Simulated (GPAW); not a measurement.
# TiB: what the settings do to the optical spectrum, part 2 of 2

Aim: to see which settings the spectrum of TiB depends on, and what each costs. The cell comes from an older database entry, whose edges can differ from later determinations, mostly by under a per cent.

GPAW 26.7.0; DFT, PBE, plane-wave PAW (GPAW data sets), scalar-relativistic, RPA, optical limit.

So far. Step 5 (Local-field cutoff, 100 eV): The conductivity's main peak above 1 eV goes from 6.13 to 6.18 eV, at about the same cost with the bands' step included (this step alone took 12 s, against 11 s). Step 6 (Tetrahedron sum): The conductivity's main peak above 1 eV goes from 6.13 to 5.66 eV, at about the same cost with the bands' step included (this step alone took 15 s, against 11 s).

The database entry behind the starting cell is an old determination (1949), so it need not match the best structure at ambient conditions.

## Step 8: Fewer bands

The geometry of step 4 again, with the band count changed.

How many empty bands does the window need?

df.py

```python
from gpaw.response.df import DielectricFunction

df = DielectricFunction('full.gpw', frequencies={'type': 'nonlinear', 'domega0': 0.03, 'omega2': 8},
                        ecut=50,
                        eta=0.1,
                        nbands=12,
                        rate=0.2,
                        txt='df.txt')
for direction in ['x']:
    df.get_dielectric_function(xc='RPA', direction=direction, filename=f'df_{direction}.csv')
```

Command:

```
$ OMP_NUM_THREADS=1 python df.py
```

Numbers of over 12 decimals in the logs are rounded to 6 here.

The log of the run:

```text
Using integrator: PointIntegrator
NonLinearFrequencyDescriptor(from 0.000 to 67.765 eV, 502 points)
Nonperiodic BCs:  [False False False]
Using integrator: PointIntegrator
NonLinearFrequencyDescriptor(from 0.000 to 67.765 eV, 502 points)
Nonperiodic BCs:  [False False False]
Using integrator: PointIntegrator

Calculating chi0 body with:
    Ground state adapter containing:
    Number of spins: 1
    Number of kpoints: 13824
    Number of irreducible kpoints: 413
    Number of completely occupied states: 6
    Number of partially occupied states: 8

[...]
Integral kind: spectral function wings

Calculating drude chi0 with:
    Number of frequency points:502
    Plasma frequency decay rate: 0.2 eV

    Ground state adapter containing:
    Number of spins: 1
    Number of kpoints: 13824
    Number of irreducible kpoints: 413
    Number of completely occupied states: 6
    Number of partially occupied states: 8

Symmetries of q_c:
    Direct symmetries (Uq -> q): 24
    Indirect symmetries (TUq -> q): 24
In total 48 allowed symmetries.

413 groups of equivalent kpoints. 97.012442% reduction.

Integral kind: intraband
Plasma frequency:
[[6.4-0.j 0. -0.j 0. -0.j]
 [0. -0.j 6.4-0.j 0. +0.j]
 [0. -0.j 0. +0.j 6.4-0.j]]
```

Wall time 7.4 s (1 thread of Arm Neoverse V2, shared host); peak memory 0.24 GiB.

Numbers from this step:

```
main peak of the optical conductivity above 1 eV, first axis : 6.146 eV
```

The runs together. Im ε against photon energy; read off at these points:

| photon energy (eV) | base run | fewer bands |
| --- | --- | --- |
| 1.0 | 49.5 | 49.5 |
| 2.0 | 13.7 | 13.8 |
| 3.0 | 11.3 | 11.2 |
| 3.3 | 12.0 | 11.9 |
| 4.0 | 8.78 | 8.65 |
| 5.0 | 10.7 | 10.3 |
| 6.0 | 8.92 | 8.85 |
| 7.0 | 6.57 | 6.57 |
| 8.0 | 3.80 | 3.80 |
| 8.4 | 5.51 | 5.46 |
| 9.0 | 4.10 | 4.00 |
| 10.0 | 2.65 | 2.29 |
| 11.0 | 2.24 | 1.87 |
| 12.0 | 1.38 | 0.992 |
| 13.0 | 1.08 | 0.580 |
| 14.0 | 2.67 | 0.481 |
| 14.2 | 2.92 | 0.461 |
| 15.0 | 2.15 | - |
| 16.0 | 1.36 | - |
| 17.0 | 1.10 | - |
| 18.0 | 0.746 | - |
| 19.0 | 0.632 | - |

The conductivity's main peak above 1 eV goes from 6.13 to 6.15 eV, at about the same cost with the bands' step included (this step alone took 7.4 s, against 11 s).

The most distinct maxima of the Im ε (base run) lie at 3.26, 4.93, 8.39 and 14.22 eV, the highest at 3.26 eV. 

## Step 9: Carrier damping, 0.01 eV

The carriers' scattering rate is a typed number in the Drude term.

df.py, as its differences from that of step 8:

```diff
@@ -5,4 +5,4 @@
                         eta=0.1,
-                        nbands=12,
-                        rate=0.2,
+                        nbands=22,
+                        rate=0.01,
                         txt='df.txt')
```

Command:

```
$ OMP_NUM_THREADS=1 python df.py
```

The log of the run:

```text
Using integrator: PointIntegrator
NonLinearFrequencyDescriptor(from 0.000 to 90.926 eV, 532 points)
Nonperiodic BCs:  [False False False]
Using integrator: PointIntegrator
NonLinearFrequencyDescriptor(from 0.000 to 90.926 eV, 532 points)
Nonperiodic BCs:  [False False False]
Using integrator: PointIntegrator

Calculating chi0 body with:
    Ground state adapter containing:
    Number of spins: 1
    Number of kpoints: 13824
    Number of irreducible kpoints: 413
    Number of completely occupied states: 6
    Number of partially occupied states: 8

[...]
Integral kind: spectral function wings

Calculating drude chi0 with:
    Number of frequency points:532
    Plasma frequency decay rate: 0.01 eV

    Ground state adapter containing:
    Number of spins: 1
    Number of kpoints: 13824
    Number of irreducible kpoints: 413
    Number of completely occupied states: 6
    Number of partially occupied states: 8

Symmetries of q_c:
    Direct symmetries (Uq -> q): 24
    Indirect symmetries (TUq -> q): 24
In total 48 allowed symmetries.

413 groups of equivalent kpoints. 97.012442% reduction.

Integral kind: intraband
Plasma frequency:
[[6.4-0.j 0. -0.j 0. -0.j]
 [0. -0.j 6.4-0.j 0. +0.j]
 [0. -0.j 0. +0.j 6.4-0.j]]
```

Wall time 11 s (1 thread); peak memory 0.24 GiB.

Numbers from this step:

| Property | Result |
| --- | --- |
| main peak of the optical conductivity above 1 eV, first axis | 6.130 eV |

The Im ε has structure finer than the step of the table below, so its rows give means over 0.5 eV, whole bins alone (the curve runs from 0.619 to 19.9 eV). Peaks (eV: height): base run 3.26: 12.2, 4.93: 10.9, 8.39: 5.52, 14.22: 2.93; carrier damping, 0.01 eV 0.85: 42.3.

The runs together. The Im ε by photon energy; means over each step:

| photon energy (eV) | base run | carrier damping, 0.01 eV |
| --- | --- | --- |
| 1.0 | 49.3 | 33.2 |
| 1.5 | 21.9 | 17.2 |
| 2.0 | 13.7 | 11.7 |
| 2.5 | 10.7 | 9.73 |
| 3.0 | 11.3 | 10.8 |
| 3.5 | 10.2 | 9.86 |
| 4.0 | 8.55 | 8.31 |
| 4.5 | 8.46 | 8.29 |
| 5.0 | 10.4 | 10.3 |
| 5.5 | 9.74 | 9.64 |
| 6.0 | 9.05 | 8.97 |
| 6.5 | 7.07 | 7.01 |
| 7.0 | 6.26 | 6.22 |
| 7.5 | 4.05 | 4.01 |
| 8.0 | 3.91 | 3.88 |
| 8.5 | 5.21 | 5.18 |
| 9.0 | 4.11 | 4.09 |
| 9.5 | 3.25 | 3.23 |
| 10.0 | 2.68 | 2.66 |
| 10.5 | 2.36 | 2.35 |
| 11.0 | 2.19 | 2.18 |
| 11.5 | 1.87 | 1.86 |
| 12.0 | 1.42 | 1.41 |
| 12.5 | 1.21 | 1.21 |
| 13.0 | 1.08 | 1.07 |
| 13.5 | 1.43 | 1.42 |
| 14.0 | 2.60 | 2.60 |
| 14.5 | 2.35 | 2.35 |
| 15.0 | 2.12 | 2.12 |
| 15.5 | 2.24 | 2.24 |
| 16.0 | 1.43 | 1.42 |
| 16.5 | 1.11 | 1.11 |
| 17.0 | 1.09 | 1.09 |
| 17.5 | 0.881 | 0.878 |
| 18.0 | 0.758 | 0.756 |
| 18.5 | 0.748 | 0.745 |
| 19.0 | 0.631 | 0.629 |
| 19.5 | 0.503 | 0.501 |

The conductivity's main peak above 1 eV stays at 6.13 eV, at about the same cost with the bands' step included (this step alone took 11 s, against 11 s).

## Step 10: The ladder

Missteps, static runs and runs along another axis are left out of this table.

Times include the step that made the bands; memory is that of the last step alone.

Times are for 1 thread of Arm Neoverse V2, shared host. The series side by side:

| no. | run | main peak of the optical conductivity above 1 eV, first axis (eV) | time | memory (GiB) |
| --- | --- | --- | --- | --- |
| 1 | dielectric function, RPA | 6.130 | 56 s | 0.24 |
| 2 | local-field cutoff, 100 eV | 6.181 | 57 s | 0.3 |
| 3 | tetrahedron sum | 5.664 | 60 s | 0.25 |
| 4 | fewer bands | 6.146 | 52 s | 0.24 |
| 5 | carrier damping, 0.01 eV | 6.130 | 56 s | 0.24 |

## Step 11: What came out

```yaml
main_peak_of_the_optical_conductivity_above_1_ev_first_axis: 6.13 eV
```

What this shows: The conductivity's main peak above 1 eV, missteps apart, moves most in “tetrahedron sum” (-8 %). It changes by under 1 % in “local-field cutoff, 100 eV”, “fewer bands” and “carrier damping, 0.01 eV”. The carriers' damping of 0.2 eV is typed, not computed; it shapes the response at the lowest energies. The sum runs over mesh points, so small or evenly spaced maxima can still be ripples of the mesh. In this version of GPAW the matrix elements of the optical limit are incomplete, which can lower ε − 1 by up to a tenth where first-row anions or d states rule, and shift it by more in d metals. GPAW's carrier term has the form −ωp²/(ω + i·rate)², which damps like twice the rate and fails at low energy, so the curves leave the lowest energies out.

[Machine, clock and banner lines and Python warnings are left out of the logs.]

[Logs are printed without paths, hosts, clocks, repeated set-up lines and the standing remarks that a program may print on its own settings, such as how far it seeks lower states.]

[Hosts, paths, dates, database ids (printed as entryN), source tags and the programs' standing remarks are cut or masked in the printed files.]
